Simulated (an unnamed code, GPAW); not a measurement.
**Energy-loss spectra of BiAsSe2 (model structure) at finite momentum**

What would EELS show for BiAsSe2 (model structure) at finite q? The structure is a model built here, which may or may not match a known phase. It was built so: 1 of the 2 Bi atoms of the cell replaced by As in the C2/m structure of BiSe. The cell is first relaxed with the unnamed code.

Program: GPAW 26.7.0. Level of theory: DFT, RPBE, plane-wave PAW (GPAW data sets), scalar-relativistic, RPA, finite momentum transfer. Results are calculated unless marked as measured.

**1. The structure**

The structure is monoclinic, space group Cm (No. 8). Conventional cell: a = 5.865 Å, b = 5.581 Å, c = 10.930 Å, α = 90.00°, β = 95.00°, γ = 90.00°. Nearest to Bi lie 5 Se at 2.68 to 3.13 Å. Nearest to Se lie 1 As at 2.68 Å and 4 Bi at 2.84 to 3.13 Å. Nearest to Se lie 1 Bi at 2.68 Å and 3 As at 2.84 to 2.85 Å. Nearest to As lie 4 Se at 2.68 to 2.85 Å. 1 of the 2 Bi atoms of the cell replaced by As in the C2/m structure of BiSe. Farther neighbours and most contacts between anions are not listed.

**2. Relaxation**

The structure was built or cut out here, so it is relaxed before any spectrum is computed.

This step: DFT, RPBE, plane-wave PAW, default files, scalar-relativistic, relaxation (unnamed code).

input.yaml reads:

```yaml
crystal:
  lattice:
    - [2.93259091, -2.7906085, 0.0]
    - [2.93259091, 2.7906085, 0.0]
    - [-0.95295173, 0.0, 10.88793465]
  atoms:
    - { symbol: Bi, position: [0.8018, 0.8018, 0.6482] }
    - { symbol: Se, position: [0.2689, 0.2689, 0.5971] }
    - { symbol: Se, position: [0.7311, 0.7311, 0.4029] }
    - { symbol: As, position: [0.1982, 0.1982, 0.3518] }
kpoints:
  mp_grid: { grid: [6, 6, 2] }
scf:
  occupations: { method: fermi_dirac, width: 0.05 }
hamiltonian:
  xc: rpbe
output:
  forces: true
  stress: true
relax:
  f_tol: 0.02
  max_steps: 50
  cell: {}
```

Launch:

```sh
$ dft run input.yaml --threads 1 --pin off --max-ram 4096MiB --backend cpu --events-out ev --progress --plain --runs-dir out
```

Numbers of over 12 decimals in the logs are rounded to 6 here.

The log of the run:

```text
Engine: dft, x86_64-unknown-linux-gnu
Pseudopotentials: kind: paw
Pseudopotential: Bi, paw, valence charge 15, recommended cutoff 420 eV (normal), Bi.paw
Pseudopotential: Se, paw, valence charge 16, recommended cutoff 420 eV (normal), Se.paw
Pseudopotential: As, paw, valence charge 15, recommended cutoff 420 eV (normal), As.paw
Functional definition: RPBE
  parameter kappa = 0.804
[...]
cell:  # Å, volume = 123.2386 Å³
    - [3.198831, -3.103495, -0.093528]
    - [3.198831, 3.103495, -0.093528]
    - [-1.386710, 0, 6.247439]
  atoms:
    - { symbol: Bi, position: [0.875467, 0.875467, 0.766918] }
    - { symbol: Se, position: [0.278579, 0.278579, 0.706123] }
    - { symbol: Se, position: [0.745662, 0.745662, 0.276006] }
    - { symbol: As, position: [0.100292, 0.100292, 0.250953] }
[key lines of the parts left out:]
SCF converged after 7 iterations
Free energy (F): -28224.620778 eV
Fermi energy:    7.837671 eV
P = ⅓ Tr σ = 0.0011 GPa (0.011 kbar)
```

It took 6.2 min on 1 thread of Intel Xeon Platinum 8488C (Sapphire Rapids), shared host; peak memory 0.55 GiB.

The steps of the relaxation (22 of 42):

| step | energy less that of the first step (eV) | largest force component (eV/Å) | pressure (GPa) | volume (Å³) |
| --- | --- | --- | --- | --- |
| 1 | 0.0000 | 1.8836 | 2.88 | 178.21 |
| 3 | -0.4143 | 0.3360 | 0.25 | 188.11 |
| 5 | -0.5218 | 0.1930 | -0.09 | 196.38 |
| 7 | -0.5310 | 0.0137 | -0.01 | 196.61 |
| 9 | -0.5317 | 0.0108 | -0.01 | 194.62 |
| 11 | -0.5389 | 0.1020 | 0.31 | 176.94 |
| 13 | -0.5695 | 0.2186 | 0.76 | 160.99 |
| 15 | -0.6516 | 0.2648 | -0.82 | 155.13 |
| 17 | -0.6563 | 0.7526 | 1.27 | 144.98 |
| 19 | -0.7027 | 0.1232 | -0.06 | 147.43 |
| 21 | -0.7073 | 0.0261 | -0.01 | 145.06 |
| 22 | -0.7086 | 0.0447 | -0.02 | 143.56 |
| 24 | -0.7162 | 0.1526 | 0.01 | 136.74 |
| 26 | -0.7995 | 0.3935 | 0.08 | 125.93 |
| 28 | -0.9839 | 0.4939 | 0.70 | 115.93 |
| 30 | -1.0377 | 0.3311 | 2.28 | 111.70 |
| 32 | -1.1079 | 0.2396 | 0.38 | 118.92 |
| 34 | -1.1239 | 0.0310 | 0.07 | 120.76 |
| 36 | -1.1264 | 0.0221 | 0.09 | 122.04 |
| 38 | -1.1268 | 0.0105 | 0.00 | 122.68 |
| 40 | -1.1283 | 0.0079 | 0.02 | 123.01 |
| 42* | -1.1284 | 0.0090 | 0.00 | 123.24 |

Relaxation steps marked * repeat the geometry before them on a plane-wave basis chosen anew for their cell, so energy and pressure can jump there. Other such steps can lie between the rows shown. Relaxation steps 6, 17 were tried and not accepted.

The run keeps the 2 symmetry operations that it works with, so distortions that break them were not tested.

| cell as run | before | after | change |
| --- | --- | --- | --- |
| a (Å) | 4.048 | 4.458 | +10.1 % |
| b (Å) | 4.048 | 4.458 | +10.1 % |
| α (°) | 93.62 | 100.14 | +7.0 % |
| β (°) | 93.62 | 100.14 | +7.0 % |
| γ (°) | 87.16 | 88.24 | +1.2 % |

The atoms that moved most (Å, along periodic axes as changes of fractional coordinates times the final cell, across vacuum about the mean position):

| atom | dx | dy | dz | length |
| --- | --- | --- | --- | --- |
| As4 | -0.632 | 0.000 | 0.044 | 0.634 |
| Bi1 | 0.452 | 0.000 | 0.072 | 0.458 |
| Se3 | 0.174 | 0.000 | -0.366 | 0.405 |
| Se2 | 0.006 | 0.000 | 0.250 | 0.250 |

Final coordinates:

```xyz
4
Lattice="3.1988 -3.1035 -0.0935 3.1988 3.1035 -0.0935 -1.3867 0.0000 6.2474" Properties=species:S:1:pos:R:3
Bi    4.5374    0.0000    4.6275
Se    0.8031    0.0000    4.3594
Se    4.3878    0.0000    1.5849
As    0.2936    0.0000    1.5491
```

The relaxation ends with a largest force component of 0.0090 eV/Å.

**3. Ground state**

First the ground state: is it a metal or has it a gap?

This step: DFT, RPBE, plane-wave PAW (GPAW data sets), scalar-relativistic, ground state (GPAW 26.7.0).

gs.py reads:

```python
from ase import Atoms
from ase.dft.bandgap import bandgap
from gpaw import GPAW, PW, FermiDirac

atoms = Atoms(['Bi', 'Se', 'Se', 'As'],
              cell=[[3.198831173700, -3.103495039600, -0.093527636000],
                    [3.198831173700, 3.103495039600, -0.093527636000],
                    [-1.386710459900, 0.000000000000, 6.247439496400]],
              scaled_positions=[[0.875466980500, 0.875466980500, 0.766917581200],
                                [0.278578541900, 0.278578541900, 0.706122819900],
                                [0.745662439800, 0.745662439800, 0.276006266000],
                                [0.100292037800, 0.100292037800, 0.250953332900]],
              pbc=[True, True, True])
atoms.calc = GPAW(mode=PW(450), xc='RPBE', kpts={'size': (5, 5, 4), 'gamma': True},
                  occupations=FermiDirac(0.05), maxiter=150, txt='gs.txt')
print('energy (eV)', atoms.get_potential_energy())
print('Fermi level (eV)', atoms.calc.get_fermi_level())
print('valence electrons', atoms.calc.get_number_of_electrons())
print('gap (eV)', bandgap(atoms.calc, output=None)[0])
print('direct gap (eV)', bandgap(atoms.calc, direct=True, output=None)[0])
atoms.calc.write('gs.gpw')
```

Launch:

```sh
$ OMP_NUM_THREADS=1 python gs.py
```

The log of the run:

```text
__  _  _
 | _ |_)|_||  |
 |__||  | ||/\| - 26.7.0

Versions:
  Python: 3.12.14
  ASE:    3.29.0
  Numpy:  2.5.5
  Scipy:  1.18.1
  Libxc:  7.0.0

Input parameters:
  mode=PW(ecut=450.000000),
  kpts=MonkhorstPack(size=(5, 5, 4), gamma=True),
  maxiter=150,
  occupations=Occupations(name='fermi-dirac', width=0.05, fixmagmom=False),
  xc=XC(name='RPBE')

Diagonalizing LCAO Hamiltonian
Converting LCAO to pw mode

[...]
| band index |      eig [eV] | occ [0-2] |
|          0 |       -18.894 |     2.000 |
|        ... |               |           |
|          8 |        -4.297 |     2.000 |
|          9 |        -0.463 |     2.000 |
[...]
|         19 |         7.781 |     0.000 |
|         20 |         8.562 |     0.000 |

No gap
No difference between direct/indirect transitions

--- standard output ---
energy (eV) -14.923653
Fermi level (eV) 4.857742
valence electrons 32.0
gap (eV) 0.0
direct gap (eV) 0.0
[key lines of the parts left out:]
Converged in 11 steps
Free energy:     -14.932918
dipole moment: (1.767014, 0.000000, 1.096503)  # |e|*Ang
```

This step gave:

* energy: -14.92 eV
* Fermi energy: 4.858 eV
* electrons: 32

There are states at the Fermi level within the smearing, so the occupations stay smeared.

**4. Bands for the response**

The response needs many more empty bands than the density does.

This step: DFT, RPBE, plane-wave PAW (GPAW data sets), scalar-relativistic, bands at fixed density (GPAW 26.7.0).

nscf.py reads:

```python
from ase.dft.bandgap import bandgap
from gpaw import GPAW, FermiDirac

calc = GPAW('gs.gpw').fixed_density(kpts={'size': (8, 8, 6), 'gamma': True}, nbands=79, convergence={'bands': 73},
                                    occupations=FermiDirac(0.05), txt='nscf.txt')
print('gap (eV)', bandgap(calc, output=None)[0])
print('direct gap (eV)', bandgap(calc, direct=True, output=None)[0])
print('top band over the Fermi level (eV)', min(calc.get_eigenvalues(kpt=k)[72] for k in range(len(calc.get_ibz_k_points()))) - calc.get_fermi_level())
calc.write('full.gpw', mode='all')
```

Launch:

```sh
$ OMP_NUM_THREADS=1 python nscf.py
```

The log of the run:

```text
Diagonalizing LCAO Hamiltonian
Converting LCAO to pw mode
convergence criteria:
- Maximum integral of absolute [eigenst]ate change: 4e-08 eV^2 / valence electron
maximum number of iterations: 150

SCF iterations
|iter     |      energy | eigst |  dens |
|iter:   1||             | +3.68 |       |
|iter:   2||             | +2.47 |       |
|iter:   3||             | +1.47 |       |
[...]
|iter:  18||             | -7.04 |       |
|iter:  19||             | -7.38 |       |
|iter:  20||             | -7.72c|       |
SCF steps: 20
  __  _  _
 | _ |_)|_||  |
 |__||  | ||/\| - 26.7.0

Versions:
  Python: 3.12.14
  ASE:    3.29.0
  Numpy:  2.5.5
  Scipy:  1.18.1
  Libxc:  7.0.0

Input parameters:
  mode=PW(ecut=450.000000),
  convergence={'bands': 73},
  gpts=array([24, 24, 32]),
  kpts=MonkhorstPack(size=(8, 8, 6), gamma=True),
  maxiter=150,
  nbands=79,
  occupations=Occupations(name='fermi-dirac', width=0.05, fixmagmom=False),
  parallel={},
  xc=XC(name='RPBE')

--- standard output ---
gap (eV) 0.0
direct gap (eV) 0.0
top band over the Fermi level (eV) 28.255233
```

**5. Loss at finite momentum**

The inverse dielectric function at finite momentum is what electrons and inelastic X-rays measure.

This step: DFT, RPBE, plane-wave PAW (GPAW data sets), scalar-relativistic, RPA, finite momentum transfer (GPAW 26.7.0).

eels.py reads:

```python
import numpy as np
from gpaw.response.df import DielectricFunction

df = DielectricFunction('full.gpw', frequencies={'type': 'nonlinear', 'domega0': 0.03, 'omega2': 8},
                        ecut=50,
                        eta=0.1,
                        nbands=73,
                        txt='df.txt')
for i, q_c in enumerate([[0.1250000000, 0.1250000000, 0.0000000000], [0.2500000000, 0.2500000000, 0.0000000000], [0.5000000000, 0.5000000000, 0.0000000000]]):
    df.get_eels_spectrum(xc='RPA', q_c=np.array(q_c), filename=f'eels_{i}.csv')
```

Launch:

```sh
$ OMP_NUM_THREADS=1 python eels.py
```

The log of the run:

```text
Using integrator: PointIntegrator
NonLinearFrequencyDescriptor(from 0.000 to 53.918 eV, 475 points)
Nonperiodic BCs:  [False False False]
Using integrator: PointIntegrator
NonLinearFrequencyDescriptor(from 0.000 to 53.918 eV, 475 points)
Nonperiodic BCs:  [False False False]
Using integrator: PointIntegrator

Calculating chi0 body with:
    Ground state adapter containing:
    Number of spins: 1
    Number of kpoints: 384
    Number of irreducible kpoints: 114
    Number of completely occupied states: 15
    Number of partially occupied states: 18

    Linear response parametrization:
    q_c: [0.125, 0.125, 0.0]
    Number of frequency points: 475
    Planewave cutoff: 50.0
    Number of bands: 73
    Number of planewaves: 101
    Broadening (eta): 0.1

Integrating chi0 body.

Symmetries of q_c:
    Direct symmetries (Uq -> q): 2
    Indirect symmetries (TUq -> q): 0
In total 2 allowed symmetries.

216 groups of equivalent kpoints. 43.75% reduction.

Integral kind: spectral function
```

This step gave:

| Item | Value |
| --- | --- |
| centre of weight of the strongest loss peak in the window | 17.25 eV |

The momentum lies along (0.98, 0.00, 0.22); shown as far as the bands summed reach, 28 eV; sum at mesh points, not converged in k. The loss function −Im 1/ε(q,E) by energy loss; read off at these points:

| energy loss (eV) | q = 0.25 Å⁻¹ | q = 0.51 Å⁻¹ | q = 1.01 Å⁻¹ |
| --- | --- | --- | --- |
| 0.00 | 0 | 0 | 0 |
| 0.50 | 0.0262 | 0.0209 | 0.00478 |
| 1.00 | 0.0670 | 0.0514 | 0.0133 |
| 1.50 | 0.148 | 0.0526 | 0.0205 |
| 2.00 | 0.0697 | 0.0555 | 0.0314 |
| 2.50 | 0.0793 | 0.0719 | 0.0418 |
| 3.00 | 0.0862 | 0.0867 | 0.0604 |
| 3.50 | 0.106 | 0.121 | 0.0796 |
| 4.00 | 0.115 | 0.128 | 0.103 |
| 4.50 | 0.126 | 0.135 | 0.136 |
| 5.00 | 0.136 | 0.140 | 0.131 |
| 5.50 | 0.170 | 0.153 | 0.138 |
| 6.00 | 0.183 | 0.187 | 0.169 |
| 6.50 | 0.228 | 0.201 | 0.207 |
| 7.00 | 0.278 | 0.241 | 0.238 |
| 7.50 | 0.264 | 0.257 | 0.217 |
| 8.00 | 0.245 | 0.227 | 0.270 |
| 8.50 | 0.242 | 0.231 | 0.396 |
| 9.00 | 0.224 | 0.246 | 0.416 |
| 9.50 | 0.258 | 0.325 | 0.412 |
| 10.00 | 0.325 | 0.408 | 0.286 |
| 10.50 | 0.374 | 0.460 | 0.293 |
| 11.00 | 0.470 | 0.519 | 0.291 |
| 11.50 | 0.554 | 0.575 | 0.289 |
| 12.00 | 0.611 | 0.621 | 0.357 |
| 12.50 | 0.723 | 0.696 | 0.373 |
| 13.00 | 0.880 | 0.729 | 0.403 |
| 13.50 | 0.961 | 0.853 | 0.471 |
| 14.00 | 1.12 | 0.928 | 0.483 |
| 14.50 | 1.16 | 0.937 | 0.522 |
| 15.00 | 1.30 | 1.01 | 0.604 |
| 15.50 | 1.68 | 1.32 | 0.643 |
| 16.00 | 2.04 | 1.47 | 0.676 |
| 16.50 | 2.32 | 1.74 | 0.765 |
| 17.00 | 2.34 | 1.90 | 0.864 |
| 17.07 | 2.37 | 1.92 | 0.880 |
| 17.50 | 2.11 | 1.86 | 0.966 |
| 17.83 | 2.33 | 2.02 | 1.05 |
| 18.00 | 2.27 | 1.99 | 1.06 |
| 18.50 | 1.84 | 1.83 | 0.947 |
| 19.00 | 1.63 | 1.74 | 0.954 |
| 19.50 | 1.44 | 1.52 | 0.947 |
| 20.00 | 1.21 | 1.35 | 0.906 |
| 20.50 | 1.07 | 1.12 | 0.983 |
| 21.00 | 0.922 | 1.00 | 1.07 |
| 21.50 | 0.822 | 0.931 | 1.18 |
| 22.00 | 0.692 | 0.858 | 1.19 |
| 22.16 | 0.657 | 0.824 | 1.23 |
| 22.50 | 0.592 | 0.758 | 1.16 |
| 23.00 | 0.514 | 0.663 | 1.14 |
| 23.50 | 0.459 | 0.559 | 1.03 |
| 24.00 | 0.492 | 0.570 | 0.967 |
| 24.50 | 0.534 | 0.608 | 0.926 |
| 25.00 | 0.502 | 0.579 | 0.901 |
| 25.50 | 0.494 | 0.564 | 0.839 |
| 26.00 | 0.454 | 0.530 | 0.786 |
| 26.50 | 0.473 | 0.540 | 0.759 |
| 27.00 | 0.538 | 0.588 | 0.810 |
| 27.50 | 0.564 | 0.635 | 0.902 |
| 28.00 | 0.369 | 0.462 | 0.691 |

The loss function −Im 1/ε(q,E) (q = 0.25 Å⁻¹) has its highest peak at 17.1 eV.

**6. Loss with ALDA**

The adiabatic LDA kernel adds short-range exchange and correlation to the response; in crystals it binds no excitons.

This step: DFT, RPBE, plane-wave PAW (GPAW data sets), scalar-relativistic, linear-response TDDFT with the ALDA kernel, finite momentum transfer (GPAW 26.7.0).

eels.py reads:

```python
import numpy as np
from gpaw.response.df import DielectricFunction

df = DielectricFunction('full.gpw', frequencies={'type': 'nonlinear', 'domega0': 0.03, 'omega2': 8},
                        ecut=50,
                        eta=0.1,
                        nbands=73,
                        txt='df.txt')
for i, q_c in enumerate([[0.0000000000, 0.2500000000, 0.0000000000], [0.0000000000, 0.5000000000, 0.0000000000]]):
    df.get_eels_spectrum(xc='ALDA', q_c=np.array(q_c), filename=f'eels_{i}.csv')
```

Launch:

```sh
$ OMP_NUM_THREADS=1 python eels.py
```

The log of the run:

```text
Using integrator: PointIntegrator
NonLinearFrequencyDescriptor(from 0.000 to 53.918 eV, 475 points)
Nonperiodic BCs:  [False False False]
Using integrator: PointIntegrator
NonLinearFrequencyDescriptor(from 0.000 to 53.918 eV, 475 points)
Nonperiodic BCs:  [False False False]
Using integrator: PointIntegrator

Calculating chi0 body with:
    Ground state adapter containing:
    Number of spins: 1
    Number of kpoints: 384
    Number of irreducible kpoints: 114
    Number of completely occupied states: 15
    Number of partially occupied states: 18

    Linear response parametrization:
    q_c: [0.0, 0.25, 0.0]
    Number of frequency points: 475
    Planewave cutoff: 50.0
    Number of bands: 73
    Number of planewaves: 101
    Broadening (eta): 0.1

Integrating chi0 body.

Symmetries of q_c:
    Direct symmetries (Uq -> q): 1
    Indirect symmetries (TUq -> q): 0
In total 1 allowed symmetries.

  ( 1  0  0)
  ( 0  1  0)
  ( 0  0  1)

384 groups of equivalent kpoints. 0.0% reduction.

Integral kind: spectral function
```

Numbers from this step:

- centre of weight of the strongest loss peak in the window: 17.94 eV

The momentum lies along (0.69, 0.71, 0.15); shown as far as the bands summed reach, 28 eV; sum at mesh points, not converged in k. The loss function −Im 1/ε(q,E) by energy loss; read off at these points:

| energy loss (eV) | q = 0.36 Å⁻¹ | q = 0.72 Å⁻¹ |
| --- | --- | --- |
| 0.0 | 0 | 0 |
| 1.0 | 0.0389 | 0.0297 |
| 2.0 | 0.0694 | 0.0383 |
| 3.0 | 0.0966 | 0.0797 |
| 4.0 | 0.149 | 0.140 |
| 5.0 | 0.196 | 0.202 |
| 6.0 | 0.291 | 0.251 |
| 7.0 | 0.339 | 0.332 |
| 8.0 | 0.335 | 0.336 |
| 9.0 | 0.307 | 0.322 |
| 10.0 | 0.409 | 0.336 |
| 11.0 | 0.511 | 0.392 |
| 12.0 | 0.699 | 0.490 |
| 13.0 | 0.816 | 0.547 |
| 14.0 | 0.921 | 0.658 |
| 15.0 | 1.12 | 0.830 |
| 16.0 | 1.54 | 1.05 |
| 17.0 | 1.85 | 1.32 |
| 18.0 | 2.07 | 1.55 |
| 18.4 | 2.09 | 1.62 |
| 19.0 | 1.93 | 1.71 |
| 19.6 | 1.63 | 1.73 |
| 20.0 | 1.43 | 1.65 |
| 21.0 | 1.09 | 1.36 |
| 22.0 | 0.793 | 1.11 |
| 23.0 | 0.592 | 0.837 |
| 24.0 | 0.530 | 0.685 |
| 25.0 | 0.510 | 0.640 |
| 26.0 | 0.459 | 0.553 |
| 27.0 | 0.586 | 0.635 |
| 27.3 | 0.643 | 0.682 |
| 28.0 | 0.397 | 0.440 |

The loss function −Im 1/ε(q,E) (q = 0.36 Å⁻¹) has its highest peak at 18.4 eV.

**7. Results**

| Item | Value |
| --- | --- |
| centre of weight of the strongest loss peak in the window (loss at finite momentum, q = 0.25 per Å) | 17.3 eV |
| centre of weight of the strongest loss peak in the window (loss with ALDA, q = 0.36 per Å) | 17.9 eV |

What this shows: At q = 0.25 Å⁻¹ the loss function has distinct maxima near 17.1 eV, 17.9 eV and 27.3 eV. Heights and fine structure depend on the k-mesh and the broadening typed. Spin-orbit coupling is left out although heavy atoms are present. The window ends at 28 eV, and stronger loss can lie above it. 

[Machine, clock and banner lines and Python warnings are left out of the logs.]

[Logs are printed without paths, hosts, clocks, repeated set-up lines and the standing remarks that a program may print on its own settings, such as how far it seeks lower states.]

[Hosts, paths, dates, database ids (printed as entryN), source tags and the programs' standing remarks are cut or masked in the printed files.]
